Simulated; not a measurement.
**GaP (P6_3mc): how G0W0 depends on its starting point**

One-shot GW is not self-consistent; how far does the start matter for GaP (P6_3mc)?

Main program and level: unnamed code; G0W0 on several functionals, plane waves, PAW.

## 1. Set-up

Symmetry: P6_3mc, No. 186, hexagonal system. The conventional cell has a = 3.842 Å, b = 3.842 Å, c = 6.333 Å, α = 90.00°, β = 90.00°, γ = 120.00°. Nearest to Ga lie 4 P at 2.36 to 2.37 Å. Nearest to P lie 4 Ga at 2.36 to 2.37 Å. Farther neighbours are not listed.

The cell and positions are those that the Materials Project relaxed with its own functionals (PBE, PBE+U or r2SCAN), kept fixed. This is not the form that GaP usually takes at ambient conditions.

## 2. G0W0 on r2SCAN

Now the one-shot GW correction: screening in the RPA, then the self-energy of the levels asked for. This step takes PAW set soft_1 files.

This step: G0W0 on r2SCAN, plane waves, PAW; PAW set soft_1.

The input, input.yaml:

```yaml
crystal:
  lattice:
    - [3.8417188846, 0.0, 0.0]
    - [-1.9208594423, 3.3270261483, 0.0]
    - [0.0, 0.0, 6.33293273]
  atoms:
    - { symbol: Ga, position: [0.66666667, 0.33333333, 0.50005449] }
    - { symbol: Ga, position: [0.33333333, 0.66666667, 5.449e-05] }
    - { symbol: P, position: [0.66666667, 0.33333333, 0.87394551] }
    - { symbol: P, position: [0.33333333, 0.66666667, 0.37394551] }
kpoints:
  mp_grid: { grid: [6, 6, 4] }
hamiltonian:
  xc: r2scan
  pseudopotentials: { kind: paw, paw: { folder: soft_1 } }
scf:
  occupations: { method: fixed }
gw:
  n_empty_bands: 241
  ecut_chi: 120
  qp_bands: [v2, c2]
  qp_kpoints: band_edges
  screening: { model: contour_deformation }
```

On the command line:

```sh
> dft run input.yaml --threads 3 --pin off --max-ram 92160MiB --backend cuda --events-out ev --progress --plain --runs-dir out --devices 1 --max-vram 13GiB
```

Numbers of over 12 decimals in the logs are rounded to 6 here.

Log:

```text
GPUs: using 1 of 1 available (devices: 1).
Engine: dft, x86_64-unknown-linux-gnu
Pseudopotentials: kind: paw
Pseudopotential: Ga, paw, valence charge 13, recommended cutoff 500 eV (meta_gga), soft_1/Ga.paw
Pseudopotential: P, paw, valence charge 5, recommended cutoff 500 eV (meta_gga), soft_1/P.paw
Functional definition: r2SCAN
  parameter k0 = 0.174
  parameter k1 = 0.065
  parameter a1 = 4.9479
  exchange = r2scan_x(k0 = k0, k1 = k1, a1 = a1)
  correlation = r2scan_c
device memory: the entry about to start is reckoned to put 1.2 GiB on a device that reports 53.1 GiB free (of which the cap on the GPU budget leaves the run 13.0 GiB)
GPU FFT provider: cuFFT
GPU libraries: cuBLAS 13.8.2, cuFFT 12.4.0, cuSOLVER 12.3.4
Crystal: 4 atoms, lattice volume = 80.944 Å³
Basis set: ecut = 500 eV, 2033 PW (Γ), exchange–correlation on 120×120×192 points (64 copies of the dense FFT grid, shifted against one another)
Bands: 22, of which v1, the nominal top of the filled ones, is band 18 counted from 1 (17 counted from 0)
Symmetry: 12 space group operations
Space group: P63mc (ITA 186), of the structure as read, at distance tolerance 4.3e-5 Å
k-points: 21 of 144 (time reversal used)
Non-local potential: Ga, projectors of the file, l = 0: 2, l = 1: 2, l = 2: 3, l = 3: 1
Non-local potential: P, projectors of the file, l = 0: 2, l = 1: 2, l = 2: 1
PAW form: soft (Blöchl's): semilocal exchange-correlation on the pseudo side does not see the compensation charge
PAW frozen core: Ga, regenerated for the run's functional (the file was generated under x = pbe(κ = 0.804, μ = 0.219515), c = pbe(β = 0.066725))
PAW frozen core: P, regenerated for the run's functional (the file was generated under x = pbe(κ = 0.804, μ = 0.219515), c = pbe(β = 0.066725))
PAW one-centre angular grid: Ga, 590 points (default); XC on 160 Gauss nodes
PAW one-centre angular grid: P, 302 points (default); XC on 160 Gauss nodes
Initial density: superposition of atomic densities (chi_scale 0.1, normalization cell, long waves kept (reshape's long-wave potential 0.00 eV rms))
Initial wavefunctions: pseudopotential atomic-orbital guess
GPU buffer pool allocated for 43200 grid points (all kernels)
GPU transforms: local potential and band sums: pruned to the plane-wave sphere, on 30×30×48
Functional: x = r2scan, c = r2scan; τ floored in thin density (d = 2e-4 eV/Å³)
SCF iter   1: F=—  HF=-9100.929202 eV  |F-HF|=—  |Δ(HF+E_count)|=         —  Δρ=5.03e-2  dr2=1.36e0  dr2_τ=3.46e-2  ethr=3.10e-3  ⟨swp⟩=5.0  Hψ=1962  notcnv=0  defer=40
preconditioner: auto → Resta (q_TF=auto, 2.384 Å⁻¹)  ε∞=3.9  [insulator: Δε(μ)=1.815 eV  Ē_g=14.567 eV  n_scr=22 (ndim 8)  ℏωp=24.8 eV  f_vac=0.000  ε∞_Penn≈3.9]
SCF iter   2: F=—  HF=-9100.896767 eV  |F-HF|=—  |Δ(HF+E_count)|=   3.24e-2  Δρ=2.85e-2  dr2=4.44e-1  dr2_τ=2.35e-3  ethr=3.10e-3  ⟨swp⟩=2.0  Hψ=676  notcnv=0  defer=39
SCF iter   3: F=—  HF=-9100.929798 eV  |F-HF|=—  |Δ(HF+E_count)|=   3.30e-2  Δρ=3.24e-3  dr2=1.31e-2  dr2_τ=2.55e-4  ethr=1.23e-3  ⟨swp⟩=2.4  Hψ=612  notcnv=0  defer=40
SCF iter   4: F=—  HF=-9100.930553 eV  |F-HF|=—  |Δ(HF+E_count)|=   7.56e-4  Δρ=2.32e-3  dr2=2.30e-3  dr2_τ=2.34e-5  ethr=3.64e-5  ⟨swp⟩=2.9  Hψ=917  notcnv=0  defer=40
SCF iter   5: F=—  HF=-9100.929573 eV  |F-HF|=—  |Δ(HF+E_count)|=   9.80e-4  Δρ=6.18e-4  dr2=3.97e-4  dr2_τ=7.57e-6  ethr=6.39e-6  ⟨swp⟩=2.0  Hψ=884  notcnv=0  defer=40
SCF iter   6: F=—  HF=-9100.929639 eV  |F-HF|=—  |Δ(HF+E_count)|=   6.60e-5  Δρ=1.57e-4  dr2=3.31e-5  dr2_τ=2.09e-7  ethr=1.10e-6  ⟨swp⟩=2.0  Hψ=882  notcnv=0  defer=40
SCF iter   7: F=—  HF=-9100.929643 eV  |F-HF|=—  |Δ(HF+E_count)|=   4.04e-6  Δρ=3.50e-5  dr2=1.14e-6  dr2_τ=9.81e-9  ethr=9.20e-8  ⟨swp⟩=2.0  Hψ=840  notcnv=0  defer=3
SCF iter   8: F=-9100.929644 eV  HF=-9100.929644 eV  |F-HF|=2.41e-9  |Δ(HF+E_count)|=   4.87e-7  Δρ=6.25e-6  dr2=2.13e-8  dr2_τ=2.32e-10  ethr=2.78e-10  ⟨swp⟩=5.1  Hψ=2136  notcnv=0
SCF 1 converged in 8 iterations: F = -9100.929644 eV  dr2 = 2.13e-8
  greatest PAW one-centre occupation: 0.993 electrons in one spin orbital (limit 2), on the Ga atom at site 1 (counted from 0), in its partial waves of l = 2
device memory: the entry about to start is reckoned to put 1.3 GiB (of the 1.4 GiB reckoned in all, the device holds 0.1 GiB already) on a device that reports 51.4 GiB free (of which the cap on the GPU budget leaves the run 12.9 GiB)
NSCF: frozen V_eff on 21 k-points, pencils in batches of 32, up to order 88
the band table was solved once the SCF had ended and its energy, with any forces and stress, was formed, with the checks that follow a solve (2429 applications of the Hamiltonian). They found nothing against the state; the energy, forces and stress were not computed again (output.eigenvalues in the input reference)
device memory: the entry about to start is reckoned to put 3.3 GiB on a device that reports 50.5 GiB free (of which the cap on the GPU budget leaves the run 13.0 GiB)
NSCF: frozen V_eff on 21 k-points
G₀W₀ screening: q 1/21
[... further progress lines ...]
SCF converged after 8 iterations
Free energy (F): -9100.929644 eV
Harris-Foulkes:  -9100.929644 eV  (|F-HF|=2.41e-9)
Internal energy: -9100.929644 eV  (E = F + TS)
E sigma→0 (E₀):  -9100.929644 eV
Fermi energy:    6.993960 eV
--- Per-component energies (eV) ---
  E_band       = -135.480229
  E_kinetic    = 360.311108
  E_local      = -3360.319300  (includes V_loc(G=0)·N_el)
  E_nonlocal   = -117.898283
  E_hartree    = 2039.309288
  E_xc         = -251.464269
  E_vxc        = -246.251941  (∫ρ·V_xc dr)
  E_paw        = -5146.444078  (= ΣΔE_a)
  E_vpaw       = -861.715377  (= ΣTr[D̂ρ^β])
  E_aug_tail   = 0.000064  (compensation charges beyond the density's cutoff)
  E_vtau       = 11.773863  (kinetic-family band-sum trace: ∫τ·v_τ [+ j·A + Jᵃ·Aᵃ] dr)
  E_ewald      = -2622.936358
  E_core_change = -1.487815  (= ΣΔE_core)
  E_smearing   = -0.000000  (= −TS)
  E_closure    = 0.000000  (closes the sum)
  Σ components = -9100.929644   (vs F -9100.929644, Δ=0.00e0)
--- Band table (eV; the first three rows and the last of 21) ---
  k-point 0: bands = [... 14 lower, 5.6913, 6.8031, 6.9940, 6.9940, 8.7318, 9.3735, 10.9137, 10.9137]
  k-point 1: bands = [... 14 lower, 5.8454, 5.8454, 6.7527, 6.7527, 8.9390, 10.1699, 11.1353, 11.1353]
  k-point 2: bands = [... 14 lower, 6.2581, 6.2581, 6.2581, 6.2581, 9.5300, 9.5300, 11.7165, 11.7165]
  k-point 20: bands = [... 14 lower, 2.8846, 2.8846, 5.1629, 5.1629, 9.8113, 9.8113, 12.1229, 12.1229]
--- G₀W₀: contour deformation, 6 samples at zero and on the imaginary axis and 1 off it, 144 q-points, 241 empty bands' worth ---
  eigenvalues of the whole cell's RPA ε∞ on this k-mesh (on a slab, of 1 + 4πα/V) = 8.6673, 9.3666, 9.3666; static W/v taken at q = 0 is 0.109003
  bands read: the sum over 259 bands ends inside a degenerate multiplet in 9 slots, whose members it reads at an even weight; the widest, k=2: bands 259 to 260 (counted from 1) at 1/2 each
  gw.qp_kpoints: band_edges: 14 of 21 stored k-points solved, in 1 pass; an edge of the gap read off the rows below is read off those points alone
    valence top: of the k-points left out ik 4 came nearest to being solved in a further pass, in band 18 (counted from 1, as in the quasiparticle table): it holds the edge there only if its correction is more favourable than any solved in that band by at least 0.651 eV; those differ by 0.073 eV
    conduction bottom: of the k-points left out ik 4 came nearest to being solved in a further pass, in band 19 (counted from 1, as in the quasiparticle table): it holds the edge there only if its correction is more favourable than any solved in that band by at least 0.707 eV; those differ by 0.200 eV
    ik  band        ε_KS         Σx   Σc(E_QP)       V_xc       Z   E_QP_lin       E_QP  E_QP is
     0    17      6.9940   -17.2038     1.2027   -15.6137  0.7777     6.6053     6.6066  root
     0    18      6.9940   -17.2038     1.2027   -15.6137  0.7777     6.6053     6.6066  root
     0    19      8.7318    -9.2411    -3.8232   -13.2498  0.7949     8.9176     8.9173  root
     0    20      9.3735   -10.5660    -4.0771   -14.8290  0.7895     9.5596     9.5593  root
     1    17      6.7527   -17.0569     1.2721   -15.3903  0.7770     6.3568     6.3582  root
     1    18      6.7527   -17.0569     1.2721   -15.3903  0.7770     6.3568     6.3582  root
     1    19      8.9390    -9.1465    -3.8762   -13.2139  0.7942     9.1306     9.1302  root
     1    20     10.1699    -9.8389    -4.2162   -14.2887  0.7846    10.4039    10.4033  root
     2    17      6.2581   -16.8359     1.4218   -15.0048  0.7749     5.8472     5.8488  root
     2    18      6.2581   -16.8359     1.4218   -15.0048  0.7749     5.8472     5.8488  root
     2    19      9.5300    -8.9882    -4.0302   -13.2294  0.7914     9.7413     9.7409  root
     2    20      9.5300    -8.9882    -4.0302   -13.2294  0.7914     9.7413     9.7409  root
     3    17      6.4093   -16.6986     1.2589   -15.0430  0.7771     6.0113     6.0127  root
     3    18      6.6246   -17.0001     1.3132   -15.2882  0.7765     6.2244     6.2259  root
     3    19      9.5407    -8.4457    -3.9332   -12.5813  0.7916     9.7436     9.7432  root
     3    20     10.2612    -9.7068    -4.1567   -14.0802  0.7831    10.4784    10.4779  root
     5    17      5.7849   -16.5428     1.5448   -14.5805  0.7721     5.3655     5.3674  root
     5    18      5.7849   -16.5428     1.5448   -14.5805  0.7721     5.3655     5.3674  root
     5    19     10.1662    -8.2775    -4.1020   -12.5905  0.7877    10.3777    10.3772  root
     5    20     10.1662    -8.2775    -4.1020   -12.5905  0.7877    10.3777    10.3772  root
     6    17      5.3006   -15.9323     1.5417   -13.9686  0.7706     4.8765     4.8786  root
     6    18      5.9945   -16.7486     1.5214   -14.8121  0.7730     5.5776     5.5794  root
     6    19      9.0161    -7.8021    -3.7500   -11.6742  0.7972     9.1382     9.1381  root
     6    20     10.4356    -8.8673    -4.2641   -13.3565  0.7832    10.6613    10.6607  root
[...]
18    17      3.7567   -15.8100     2.2067   -13.1536  0.7499     3.3036     3.3071  root
    18    18      4.0053   -15.9489     2.1856   -13.3030  0.7531     3.5414     3.5450  root
    18    19      9.4206    -6.1174    -3.7373    -9.8657  0.8025     9.4316     9.4316  root
    18    20     12.4203    -8.8476    -5.0668   -14.2292  0.7474    12.7373    12.7350  root
    20    17      5.1629   -16.3959     1.7241   -14.2551  0.7672     4.7441     4.7463  root
    20    18      5.1629   -16.3959     1.7241   -14.2551  0.7672     4.7441     4.7463  root
    20    19      9.8113    -8.3315    -4.0065   -12.5204  0.7922     9.9940     9.9937  root
    20    20      9.8113    -8.3315    -4.0065   -12.5204  0.7922     9.9940     9.9937  root
```

Elapsed: 34 s, on 1 × NVIDIA H100 80GB HBM3 (shared by 6 runs) with 3 threads of AMD EPYC 7R13 (Zen 3), shared host; peak memory 1.6 GiB; 46 s of CPU time.

In the SCF lines HF is the Harris–Foulkes energy and dr2 the Hartree energy of the density residual, in eV; the loop may stop once dr2 is under the threshold and the program's other checks hold. Hψ counts applications of the Hamiltonian.

Numbers from this step:

* bands summed: 259
* RPA ε∞ on this mesh (eigenvalues): 8.667, 9.367, 9.367
* plane waves in the screening matrix: 245
* q-points in the mesh: 144
* G0W0 gap on the mesh: 2.270 eV
* k of the valence top: 0, 0, 0
* k of the conduction bottom: 0, -0.5, 0
* starting gap on the mesh: 1.738 eV
* Z at the valence top: 0.7777
* Z at the conduction bottom: 0.7993
* least direct G0W0 gap on the computed points: 2.311 eV

The gap on the mesh goes from 1.74 eV to 2.27 eV, a correction of +0.53 eV, though a band edge has moved to another state.

(Part 1 of 2 ends here.)

[Paths, hosts, dates, memory and timing lines, banners, echoed tables and standing remarks are left out of the program output.]

[Logs are printed without paths, hosts, clocks, repeated set-up lines and the standing remarks that a program may print on its own settings, such as how far it seeks lower states.]

[Runs of the session that timed out or met a known fault of the program may be left out.]

[Cells called generated may have been cut or substituted from an entry of the Crystallography Open Database or the Materials Project.]

[Hosts, paths, dates, database ids (printed as entryN), source tags and the programs' standing remarks are cut or masked in the printed files.]
